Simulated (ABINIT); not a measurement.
## KBr (Pm-3m): G0W0 in ABINIT against the plane-wave cutoff

Wanted: the cheapest plane-wave cutoff that holds the gap of KBr (Pm-3m).

Program: ABINIT 10.8.3. Level of theory: LDA and many-body steps on it, plane waves. Results are calculated unless marked as measured.

This is a report of a sequence of runs, with most program output left out.

**1. Set-up**

Symmetry: Pm-3m, No. 221, cubic system. Conventional cell: a = 4.043 Å, b = 4.043 Å, c = 4.043 Å, α = 90.00°, β = 90.00°, γ = 90.00°. K has 8 Br at 3.50 Å nearest. Nearest to Br lie 8 K at 3.50 Å. Farther neighbours and most contacts between anions are not listed.

The cell and positions are those that the Materials Project relaxed with its own functionals (PBE, PBE+U or r2SCAN), kept fixed. This is not the form that KBr usually takes at ambient conditions.

**2. Empty states on the mesh, 2×2×2 mesh, 123 bands**

This step: ABINIT 10.8.3; DFT, LDA, plane waves, norm-conserving pseudopotentials.

The sums over transitions need many empty states on a uniform mesh; this step solves for them.

run.abi reads:

```
acell 3*1.0 Angstrom
rprim 
  4.043499000000 0.000000000000 0.000000000000
  0.000000000000 4.043499000000 0.000000000000
  0.000000000000 0.000000000000 4.043499000000
ntypat 2
znucl 19 35
natom 2
typat 1 2
xred 
  0.000000000000 0.000000000000 0.000000000000
  0.500000000000 0.500000000000 0.500000000000
pp_dirpath "pseudos"
pseudos "K.upf, Br.upf"
ecut 32
ngkpt 2 2 2
nshiftk 1
shiftk 0 0 0
kptopt 1
chksymbreak 0
irdden 1
istwfk *1
nband 123
prtvol 0
optdriver 6
gwr_task "HDIAGO"
paral_kgb 0
occopt 1
indata_prefix "in"
outdata_prefix "out"
tmpdata_prefix "tmp"
```

Run with:

```
$ OMP_NUM_THREADS=1 mpirun -n 4 abinit run.abi > log
```

Run time: 35 s. Hardware: 4 MPI ranks of Arm Neoverse V2, shared host; peak memory 3.4 GiB.

Numbers from this step:

* gap: 3.473 eV
* k of the valence top: 0.5, 0.5, 0
* k of the conduction bottom: 0, 0, 0
* least direct gap: 3.741 eV
* k points computed: 4
* lowest point of the top converged band, above the valence top: 72.6604 eV

On this mesh the gap is 3.473 eV.

The density comes from a self-consistent run that is not shown.

**3. Empty states on the mesh, 2×2×2 mesh, 39 bands**

Edit run.abi of step 2 so:

```diff
@@ -14,3 +14,3 @@
 pseudos "K.upf, Br.upf"
-ecut 32
+ecut 19
 ngkpt 2 2 2
@@ -20,10 +20,10 @@
 chksymbreak 0
+iscf -2
 irdden 1
 istwfk *1
-nband 123
+nband 39
+nbdbuf 4
+tolwfr 1e-09
+nstep 60
 prtvol 0
-optdriver 6
-gwr_task "HDIAGO"
-paral_kgb 0
-occopt 1
 indata_prefix "in"
```

It took 2.8 s on 4 MPI ranks; peak memory 0.07 GiB.

Numbers from this step:

```yaml
gap: 3.488 eV
k_of_the_valence_top: 0.5, 0.5, 0
k_of_the_conduction_bottom: 0, 0, 0
least_direct_gap: 3.757 eV
k_points_computed: 4
lowest_point_of_the_top_converged_band_above_the_valence_top: 25.52 eV
```

On this mesh the gap is 3.488 eV.

**4. Empty states on the mesh, 2×2×2 mesh, 39 bands**

Edit run.abi of step 3 so:

```diff
@@ -14,3 +14,3 @@
 pseudos "K.upf, Br.upf"
-ecut 19
+ecut 26
 ngkpt 2 2 2
```

Elapsed: 3.3 s, on 4 MPI ranks; peak memory 0.25 GiB.

This step gave:

```
gap                                                           : 3.474 eV
k of the valence top                                          : 0.5, 0.5, 0
k of the conduction bottom                                    : 0, 0, 0
least direct gap                                              : 3.742 eV
k points computed                                             : 4
lowest point of the top converged band, above the valence top : 25.34 eV
```

On this mesh the gap is 3.474 eV.

**5. Empty states on the mesh, 2×2×2 mesh, 39 bands**

Edit run.abi of step 4 so:

```diff
@@ -14,3 +14,3 @@
 pseudos "K.upf, Br.upf"
-ecut 26
+ecut 40
 ngkpt 2 2 2
```

The job ended after 5.4 s (4 MPI ranks; peak memory 0.28 GiB; 21 s of CPU time).

This step gave:

```
gap                                                           : 3.473 eV
k of the valence top                                          : 0.5, 0.5, 0
k of the conduction bottom                                    : 0, 0, 0
least direct gap                                              : 3.742 eV
k points computed                                             : 4
lowest point of the top converged band, above the valence top : 25.32 eV
```

On this mesh the gap is 3.473 eV.

**6. Screening, 2×2×2 mesh, 35 bands, screening to 106.1 eV**

The RPA dielectric matrix is built and inverted for each q.

This step: RPA screening on LDA, plane waves, norm-conserving pseudopotentials.

Edit run.abi of step 5 so:

```diff
@@ -14,3 +14,3 @@
 pseudos "K.upf, Br.upf"
-ecut 40
+ecut 19
 ngkpt 2 2 2
@@ -20,10 +20,11 @@
 chksymbreak 0
-iscf -2
-irdden 1
 istwfk *1
-nband 39
-nbdbuf 4
-tolwfr 1e-09
-nstep 60
-prtvol 0
+occopt 1
+irdwfk 1
+optdriver 3
+nband 35
+ecuteps 3.9
+inclvkb 2
+awtr 1
+symchi 1
 indata_prefix "in"
```

Wall time 2.2 s (4 MPI ranks); peak memory 0.09 GiB.

Numbers from this step:

| Item | Value |
| --- | --- |
| ε∞ with local fields, on this mesh, along the program's q direction | 3.737 |
| the same without local fields | 4.390 |
| plasma frequency | 18.27 eV |
| plane waves in the screening matrix | 171 |

Local fields lower ε∞ by 15 %. On a Γ-centred mesh this coarse the value itself is usually too large, while a short band sum pulls it down.

**7. 19 Ha**

This step: G0W0 on LDA, plane waves, norm-conserving pseudopotentials.

Edit run.abi of step 6 so:

```diff
@@ -23,8 +23,17 @@
 irdwfk 1
-optdriver 3
+optdriver 4
 nband 35
+gwcalctyp 0
+ecutsigx 19
+symsigma 1
+nkptgw 2
+kptgw 
+  0.5000000000 0.5000000000 0.0000000000
+  0.0000000000 0.0000000000 0.0000000000
+bdgw 
+  6 10
+  6 11
 ecuteps 3.9
-inclvkb 2
-awtr 1
-symchi 1
+irdscr 1
+ppmodel 1
 indata_prefix "in"
```

Run time: 2.5 s. Hardware: 4 MPI ranks; peak memory 0.1 GiB.

This step gave:

| Item | Value |
| --- | --- |
| G0W0 gap on the points computed | 5.732 eV |
| starting gap on the mesh | 3.488 eV |
| k of the valence top | 0.5, 0.5, 0 |
| k of the conduction bottom | 0, 0, 0 |
| Z at the valence top | 0.811 |
| Z at the conduction bottom | 0.848 |
| least direct G0W0 gap on the computed points | 6.036 eV |

**8. Screening, 2×2×2 mesh, 35 bands, screening to 106.1 eV**

This step: RPA screening on LDA, plane waves, norm-conserving pseudopotentials.

Edit run.abi of step 7 so:

```diff
@@ -14,3 +14,3 @@
 pseudos "K.upf, Br.upf"
-ecut 19
+ecut 26
 ngkpt 2 2 2
@@ -23,17 +23,8 @@
 irdwfk 1
-optdriver 4
+optdriver 3
 nband 35
-gwcalctyp 0
-ecutsigx 19
-symsigma 1
-nkptgw 2
-kptgw 
-  0.5000000000 0.5000000000 0.0000000000
-  0.0000000000 0.0000000000 0.0000000000
-bdgw 
-  6 10
-  6 11
 ecuteps 3.9
-irdscr 1
-ppmodel 1
+inclvkb 2
+awtr 1
+symchi 1
 indata_prefix "in"
```

The job ended after 2.2 s (4 MPI ranks; peak memory 0.1 GiB; 8.6 s of CPU time).

Numbers from this step:

```
ε∞ with local fields, on this mesh, along the program's q direction : 3.755
the same without local fields                                       : 4.410
plasma frequency                                                    : 18.27 eV
plane waves in the screening matrix                                 : 171
```

**9. 26 Ha**

The self-energy is evaluated for the states that the input lists, and the levels follow from it, in one-shot runs by the linearised quasiparticle equation.

This step: G0W0 on LDA, plane waves, norm-conserving pseudopotentials.

Edit run.abi of step 8 so:

```diff
@@ -23,8 +23,17 @@
 irdwfk 1
-optdriver 3
+optdriver 4
 nband 35
+gwcalctyp 0
+ecutsigx 26
+symsigma 1
+nkptgw 2
+kptgw 
+  0.5000000000 0.5000000000 0.0000000000
+  0.0000000000 0.0000000000 0.0000000000
+bdgw 
+  6 10
+  6 11
 ecuteps 3.9
-inclvkb 2
-awtr 1
-symchi 1
+irdscr 1
+ppmodel 1
 indata_prefix "in"
```

Wall time 2.6 s (4 MPI ranks); peak memory 0.11 GiB; 10 s of CPU time.

This step gave:

```
G0W0 gap on the points computed              : 5.701 eV
starting gap on the mesh                     : 3.474 eV
k of the valence top                         : 0.5, 0.5, 0
k of the conduction bottom                   : 0, 0, 0
Z at the valence top                         : 0.811
Z at the conduction bottom                   : 0.848
least direct G0W0 gap on the computed points : 6.005 eV
```

The gap on the mesh goes from 3.47 eV to 5.70 eV, a correction of +2.23 eV.

**10. Screening, 2×2×2 mesh, 35 bands, screening to 106.1 eV**

This step: RPA screening on LDA, plane waves, norm-conserving pseudopotentials.

Edit run.abi of step 9 so:

```diff
@@ -14,3 +14,3 @@
 pseudos "K.upf, Br.upf"
-ecut 26
+ecut 32
 ngkpt 2 2 2
@@ -23,17 +23,8 @@
 irdwfk 1
-optdriver 4
+optdriver 3
 nband 35
-gwcalctyp 0
-ecutsigx 26
-symsigma 1
-nkptgw 2
-kptgw 
-  0.5000000000 0.5000000000 0.0000000000
-  0.0000000000 0.0000000000 0.0000000000
-bdgw 
-  6 10
-  6 11
 ecuteps 3.9
-irdscr 1
-ppmodel 1
+inclvkb 2
+awtr 1
+symchi 1
 indata_prefix "in"
```

It took 2.5 s on 4 MPI ranks; peak memory 0.11 GiB.

Numbers from this step:

- ε∞ with local fields, on this mesh, along the program's q direction: 3.756
- the same without local fields: 4.412
- plasma frequency: 18.27 eV
- plane waves in the screening matrix: 171

**11. 32 Ha**

This step: G0W0 on LDA, plane waves, norm-conserving pseudopotentials.

Edit run.abi of step 10 so:

```diff
@@ -23,8 +23,17 @@
 irdwfk 1
-optdriver 3
+optdriver 4
 nband 35
+gwcalctyp 0
+ecutsigx 32
+symsigma 1
+nkptgw 2
+kptgw 
+  0.5000000000 0.5000000000 0.0000000000
+  0.0000000000 0.0000000000 0.0000000000
+bdgw 
+  6 10
+  6 11
 ecuteps 3.9
-inclvkb 2
-awtr 1
-symchi 1
+irdscr 1
+ppmodel 1
 indata_prefix "in"
```

Wall time 2.7 s (4 MPI ranks); peak memory 0.13 GiB.

This step gave:

| Item | Value |
| --- | --- |
| G0W0 gap on the points computed | 5.699 eV |
| starting gap on the mesh | 3.473 eV |
| k of the valence top | 0.5, 0.5, 0 |
| k of the conduction bottom | 0, 0, 0 |
| least direct G0W0 gap on the computed points | 6.003 eV |

Against the run before, the gap moves by −0.002 eV.

**12. Screening, 2×2×2 mesh, 35 bands, screening to 106.1 eV**

This step: RPA screening on LDA, plane waves, norm-conserving pseudopotentials.

Edit run.abi of step 11 so:

```diff
@@ -14,3 +14,3 @@
 pseudos "K.upf, Br.upf"
-ecut 32
+ecut 40
 ngkpt 2 2 2
@@ -23,17 +23,8 @@
 irdwfk 1
-optdriver 4
+optdriver 3
 nband 35
-gwcalctyp 0
-ecutsigx 32
-symsigma 1
-nkptgw 2
-kptgw 
-  0.5000000000 0.5000000000 0.0000000000
-  0.0000000000 0.0000000000 0.0000000000
-bdgw 
-  6 10
-  6 11
 ecuteps 3.9
-irdscr 1
-ppmodel 1
+inclvkb 2
+awtr 1
+symchi 1
 indata_prefix "in"
```

Elapsed: 2.8 s, on 4 MPI ranks; peak memory 0.12 GiB.

This step gave:

* ε∞ with local fields, on this mesh, along the program's q direction: 3.756
* the same without local fields: 4.412
* plasma frequency: 18.27 eV
* plane waves in the screening matrix: 171

**13. 40 Ha**

This step: G0W0 on LDA, plane waves, norm-conserving pseudopotentials.

Edit run.abi of step 12 so:

```diff
@@ -23,8 +23,17 @@
 irdwfk 1
-optdriver 3
+optdriver 4
 nband 35
+gwcalctyp 0
+ecutsigx 40
+symsigma 1
+nkptgw 2
+kptgw 
+  0.5000000000 0.5000000000 0.0000000000
+  0.0000000000 0.0000000000 0.0000000000
+bdgw 
+  6 10
+  6 11
 ecuteps 3.9
-inclvkb 2
-awtr 1
-symchi 1
+irdscr 1
+ppmodel 1
 indata_prefix "in"
```

It took 3 s on 4 MPI ranks; peak memory 0.33 GiB.

This step gave:

- G0W0 gap on the points computed: 5.699 eV
- starting gap on the mesh: 3.473 eV
- k of the valence top: 0.5, 0.5, 0
- k of the conduction bottom: 0, 0, 0
- least direct G0W0 gap on the computed points: 6.003 eV

Against the run before, the gap moves by +0.000 eV.

**14. The runs together**

Times are wall times on 4 MPI ranks of Arm Neoverse V2, shared host, good to a factor of about two. A run's time includes the screening step that it read.

| run | mesh | bands | screening cutoff (eV) | DFT gap (eV) | gap on the mesh (eV) | direct (eV) | ε∞ used | time |
| --- | --- | --- | --- | --- | --- | --- | --- | --- |
| 19 Ha | 2×2×2 | 35 | 106.1 | 3.488 | 5.732 | 6.036 | 3.74 | 4.7 s |
| 26 Ha | 2×2×2 | 35 | 106.1 | 3.474 | 5.701 | 6.005 | 3.76 | 4.8 s |
| 32 Ha | 2×2×2 | 35 | 106.1 | 3.473 | 5.699 | 6.003 | 3.76 | 5.2 s |
| 40 Ha | 2×2×2 | 35 | 106.1 | 3.473 | 5.699 | 6.003 | 3.76 | 5.8 s |

**15. Summary of results**

| Quantity | Value |
| --- | --- |
| 19 Ha | 5.732 eV |
| 26 Ha | 5.701 eV |
| 32 Ha | 5.699 eV |
| 40 Ha | 5.699 eV |
| known limits | not at the basis limit; no spin-orbit coupling; coarse k mesh |

What this shows: The setting moved: plane-wave cutoff. From 19 Ha to 40 Ha the gap moves by −0.03 eV. It holds to 0.03 eV from 26 Ha on. Bands and screening cutoff are coupled, so a series along one setting does not show full convergence. Bands and cutoff are finite, so the gap is not at the basis limit. The miss can reach some tenths of an eV and take either sign; the mesh is an error of its own. In the G0W0 runs levels were corrected at 2 k points alone, so a gap called «on the mesh» is the least over those, and an edge elsewhere would be missed. The 2×2×2 mesh is coarse for this cell, which bears on the long-range parts of exchange and screening. The many-body steps are scalar-relativistic: spin-orbit coupling is not in them.

[Paths, hosts, dates, memory and timing lines, banners, echoed tables and standing remarks are left out of the program output.]

[Logs are printed without paths, hosts, clocks, repeated set-up lines and the standing remarks that a program may print on its own settings, such as how far it seeks lower states.]

[Runs of the session that timed out or met a known fault of the program may be left out.]

[Hosts, paths, dates, database ids (printed as entryN), source tags and the programs' standing remarks are cut or masked in the printed files.]

[G0W0 gaps are taken among the corrected bands and points alone; a level outside them can change the order at an edge.]

[Where the unnamed code stands beside ABINIT at settings called matched, ABINIT's density can come from a denser mesh and the files from another edition; pairs whose starting gaps differed by over 0.03 eV were left out, so agreement reads better than it is.]
